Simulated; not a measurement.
# Bands by layer and vacuum level of the (110) face of CsCl-type AlRu (20-atom slab), part 3 of 3

How far below the vacuum do the levels of the (110) face of CsCl-type AlRu (20-atom slab) lie, and where along the normal do they sit?

DFT, PBEsol, plane-wave PAW, scalar-relativistic; PAW set soft_1.

So far, work function, upper face (eV): step 2 (relaxing the atoms) 4.79.

### Step 3. Bands by layer (continued)

Maxima picked by a test of local sharpness, so broad peaks and shoulders can be missing; peaks within 0.45 eV of a curve's cut are left out. Valence peaks, by row:

```tsv
photon energy (eV)	binding energy (eV)	height (% of the maximum within 13 eV)	main shell	its share (%)
21.2	5.65	17.85	Ru 4d	95.92
21.2	3.25	56.74	Ru 4d	99.25
21.2	0.85	100	Ru 4d	99.64
40.8	5.6	17.19	Ru 4d	94.06
40.8	0.85	100	Ru 4d	99.4
1487	5.7	21.28	Ru 4d	80.97
1487	3.25	58.2	Ru 4d	97.57
1487	0.85	100	Ru 4d	98.75
8048	5.8	32.82	Ru 4d	49.18
8048	3.35	60.72	Ru 4d	88.67
8048	0.85	100	Ru 4d	93.59
```

The planar mean, electrostatic potential oscillates, so the rows of the table below give means over windows of 2.12 Å about each position, cut where the curve ends. Its maxima inside the range that stand out by 2 % of the span (Å: eV): 9.1: -1.75, 11.2: -1.58, 13.3: -1.46, 15.5: -1.46, 17.5: -1.28, 19.6: -1.46, 21.8: -1.46, 23.8: -1.58, 26.0: -1.75. Its minima: 8.0: -15.9, 10.2: -16.0, 12.3: -16.0, 14.3: -16.0, 16.5: -16.0, 18.5: -16.0, 20.7: -16.0, 22.8: -16.0, 24.8: -16.0, 27.0: -15.9.

From the Fermi level. Table of planar mean, electrostatic potential by z; means over each step:

z (Å), planar mean, electrostatic potential (eV) and a bar from the least value:
```
     1.06        4.8 ##############################
     3.18        4.8 ##############################
     5.30        4.7 ##############################
     7.42       -6.3 #######
     9.54       -9.4 
    11.66       -9.4 
    13.78       -9.3 
    15.90       -9.2 #
    18.02       -9.2 #
    20.14       -9.2 #
    22.26       -9.3 
    24.38       -9.4 
    26.50       -9.3 
    28.62        2.4 #########################
    30.74        4.8 ##############################
    32.86        4.8 ##############################
```

Shapes are the site's partial DOS without matrix elements, which overweights lines from ligand s bands. Intensity against emission energy less the core level's binding energy, zero at the Fermi level; read off at these points; values in % of the unpolarised maximum:

```tsv
emission energy less the core level's binding energy (eV)	Al K-beta	Al K-beta, E along x	Al K-beta, E along y	Al K-beta, E along z	Al L2,3	Ru L-beta2
-11.00	1.32	1.35	1.32	1.30	0.559	2.89
-10.50	1.75	1.78	1.74	1.73	0.930	3.32
-10.00	2.61	2.63	2.58	2.61	2.42	3.86
-9.50	4.50	4.51	4.44	4.54	6.89	4.55
-9.00	7.95	7.99	7.88	7.96	13.2	5.47
-8.50	12.8	13.0	12.8	12.7	19.3	6.73
-8.00	18.7	19.0	18.7	18.3	25.4	8.50
-7.50	25.3	25.8	25.3	24.7	32.7	11.0
-7.00	32.5	33.2	32.6	31.6	43.1	14.6
-6.50	40.4	41.4	40.5	39.2	65.5	19.4
-6.00	46.2	47.5	46.0	45.0	96.4	24.8
-5.50	46.3	48.9	45.6	44.4	85.4	30.3
-5.00	47.1	50.0	47.4	43.9	43.2	36.6
-4.50	62.2	65.6	64.3	56.6	25.0	45.3
-4.00	89.1	93.8	92.3	81.1	22.4	56.8
-3.58	99.9	106	102	91.4	19.7	66.8
-3.50	99.5	106	101	91.0	18.4	68.6
-3.00	86.5	92.2	85.2	82.1	9.26	78.1
-2.50	75.1	76.3	71.5	77.4	6.63	86.0
-2.00	73.6	71.2	71.6	77.9	8.89	93.6
-1.50	73.9	67.6	75.9	78.0	9.86	99.3
-1.00	69.3	61.4	71.5	74.7	9.23	98.2
-0.50	56.1	51.7	55.9	60.0	7.28	86.4
0.00	31.7	30.0	30.8	32.8	3.48	66.1
0.50	12.0	11.3	11.6	12.2	0.681	45.4
1.00	5.11	4.87	5.03	5.22	0.199	30.3
```

Table of broadened DOS, unweighted empty DOS by E, zero at the Fermi level; read off at these points:

```tsv
E (eV)	broadened DOS, unweighted empty DOS (states/eV/cell)
-0.93	1.4e-4
-0.82	0.00101
-0.72	0.00607
-0.53	0.118
-0.42	0.386
-0.33	1.03
-0.23	2.29
-0.12	4.23
-0.03	6.55
0.17	9.87
0.28	10.0
0.38	9.34
0.47	8.29
0.57	7.23
0.68	6.35
0.88	5.14
0.97	4.82
1.07	4.67
1.18	4.63
1.27	4.61
1.38	4.57
1.57	4.40
1.68	4.43
1.77	4.69
1.88	5.32
1.98	6.34
2.08	7.69
2.27	10.3
2.38	11.0
2.48	11.0
```

The spectra weight each projected shell by its atomic cross section (Dirac–Hartree–Slater) and angular factor, for unpolarised light with the analyser at 60° from the beam. Broadening, on top of any smearing of the DOS itself: a Gaussian of 0.45 eV and a Lorentzian of 0.2 eV plus 0.03 times the binding energy (full widths), Fermi edge at 20 K. Each atom is damped by exp[−depth/(λ cos θ)], θ = 30° from the normal, λ from the universal curve. Curves are cut 10 eV under the photon energy, above any shell that the free atom's threshold puts out of reach, or at the lower edge of the window: 11.2 eV at 21.2 eV, 11.5 eV at 40.8 eV, 11.5 eV at 1486.7 eV and 11.5 eV at 8047.8 eV. A star in tables and legends marks shells that hold the states left over by the projection (1.0 % of the filled ones), a stand-in for orbitals that the files don't project on. Dipole terms alone, which is rough above 3 keV; no background, satellites or final-state effects.

Share of each shell in the spectrum's area (%), by photon energy:

```tsv
shell	21.2 eV	40.8 eV	1486.7 eV	8047.8 eV
Al 3s	0.5	0.7	2.9	9.0
Ru 5s	0.0	0.1	1.1	10.4
Ru 4d	98.9	98.3	95.1	79.3
```

Cross sections used, in Mb an electron:

```tsv
shell	21.2 eV	40.8 eV	1486.7 eV	8047.8 eV
Al 3s	0.15	0.15	3.5e-4	4.3e-6
Ru 5s	0.017	0.025	2.4e-4	8.8e-6
Ru 4d	3.8	2.8	0.0013	4.3e-6
```

Regions along c: top from 23.8 to 31.0 Å, middle from 14.4 to 20.7 Å.

States with weight above 0.08 nearest the zero at Y of the zone, within the window kept, -7.5 to 3.1 eV (levels that the program groups as degenerate share a row):

```tsv
E (eV)	weight, total	weight, top	weight, middle
-1.36	2.00	0.92	0.05
-1.32	2.00	0.46	0.84
-1.07	2.00	0.46	0.62
-0.81	2.00	0.40	0.50
-0.39	2.00	0.29	0.68
-0.11	2.00	0.43	0.51
0.13	2.00	0.54	0.63
0.31	2.00	0.54	0.29
0.41	2.00	0.28	0.78
0.56	2.00	0.98	0.00
```

States with weight above 0.08 nearest the zero at S of the zone, within the window kept, -7.5 to 3.1 eV (levels that the program groups as degenerate share a row):

```tsv
E (eV)	weight, total	weight, top	weight, middle
-0.96	2.00	0.23	0.45
-0.90	2.00	0.49	0.49
-0.88	2.00	0.42	0.76
-0.63	2.00	0.32	0.69
-0.51	2.00	0.39	0.70
-0.34	2.00	0.41	0.62
-0.33	2.00	0.78	0.23
0.15	2.00	0.39	0.54
0.51	2.00	0.37	0.66
0.71	2.00	0.50	0.47
```

The largest force component on a free atom is 0.018 eV/Å, so the atoms are at rest for these settings too. At the Fermi level the DOS is 16.91 states/eV a cell, and on the broadened curves Ru 4d holds 84 % of the total there.

### Step 4. Results

```json
{
 "work function": "4.80 eV",
 "Ru 4d centre of the filled part above −10 eV, from the plotted curve, middle": "-2.18 eV",
 "Ru 4d centre of the filled part above −10 eV, from the plotted curve, layer 1": "-1.82 eV",
 "Ru 4d centre of the filled part above −10 eV, from the plotted curve, layer 3": "-2.23 eV"
}
```

In words: The Fermi level of the (110) face of CsCl-type AlRu (20-atom slab) lies 4.80 eV below the vacuum. Only the strongest levels a point were stored, too few to count surface states. At 21.2 eV the valence spectrum has its highest listed peaks within 10.8 eV at 0.8 eV (Ru 4d) and 3.2 eV (Ru 4d). At 1486.7 eV the valence spectrum has its highest listed peaks within 11.1 eV at 0.8 eV (Ru 4d) and 3.2 eV (Ru 4d). The shell named is the one with most of the intensity, cross sections included, not always the one with most states there. In the main run, from 1486.7 eV towards hard X-rays the Ru 5s share grows by 9 points, as its cross section falls more slowly with photon energy than those of the shells it gains on.

Wall times of the underlying runs (PBEsol, AlRu, 20 atoms, cutoff 420 eV), all on 4 threads of Intel Xeon at 2.50GHz (Skylake/Cascade Lake), shared host:

| run | k-mesh | wall time |
| --- | --- | --- |
| relaxation of atoms | 10×8×1 | 3 min |
| SCF, states at listed k-points and DOS | 12×10×1 | 2.8 min |

[Logs are printed without paths, hosts, clocks, repeated set-up lines and the standing remarks that a program may print on its own settings, such as how far it seeks lower states.]

[Hosts, paths, dates, database ids (printed as entryN), source tags and the programs' standing remarks are cut or masked in the printed files.]

[Maps of the electrostatic potential energy from the program leave out the sawtooth potential of an applied field or a dipole correction, so their vacuum need not be flat; work functions include it.]
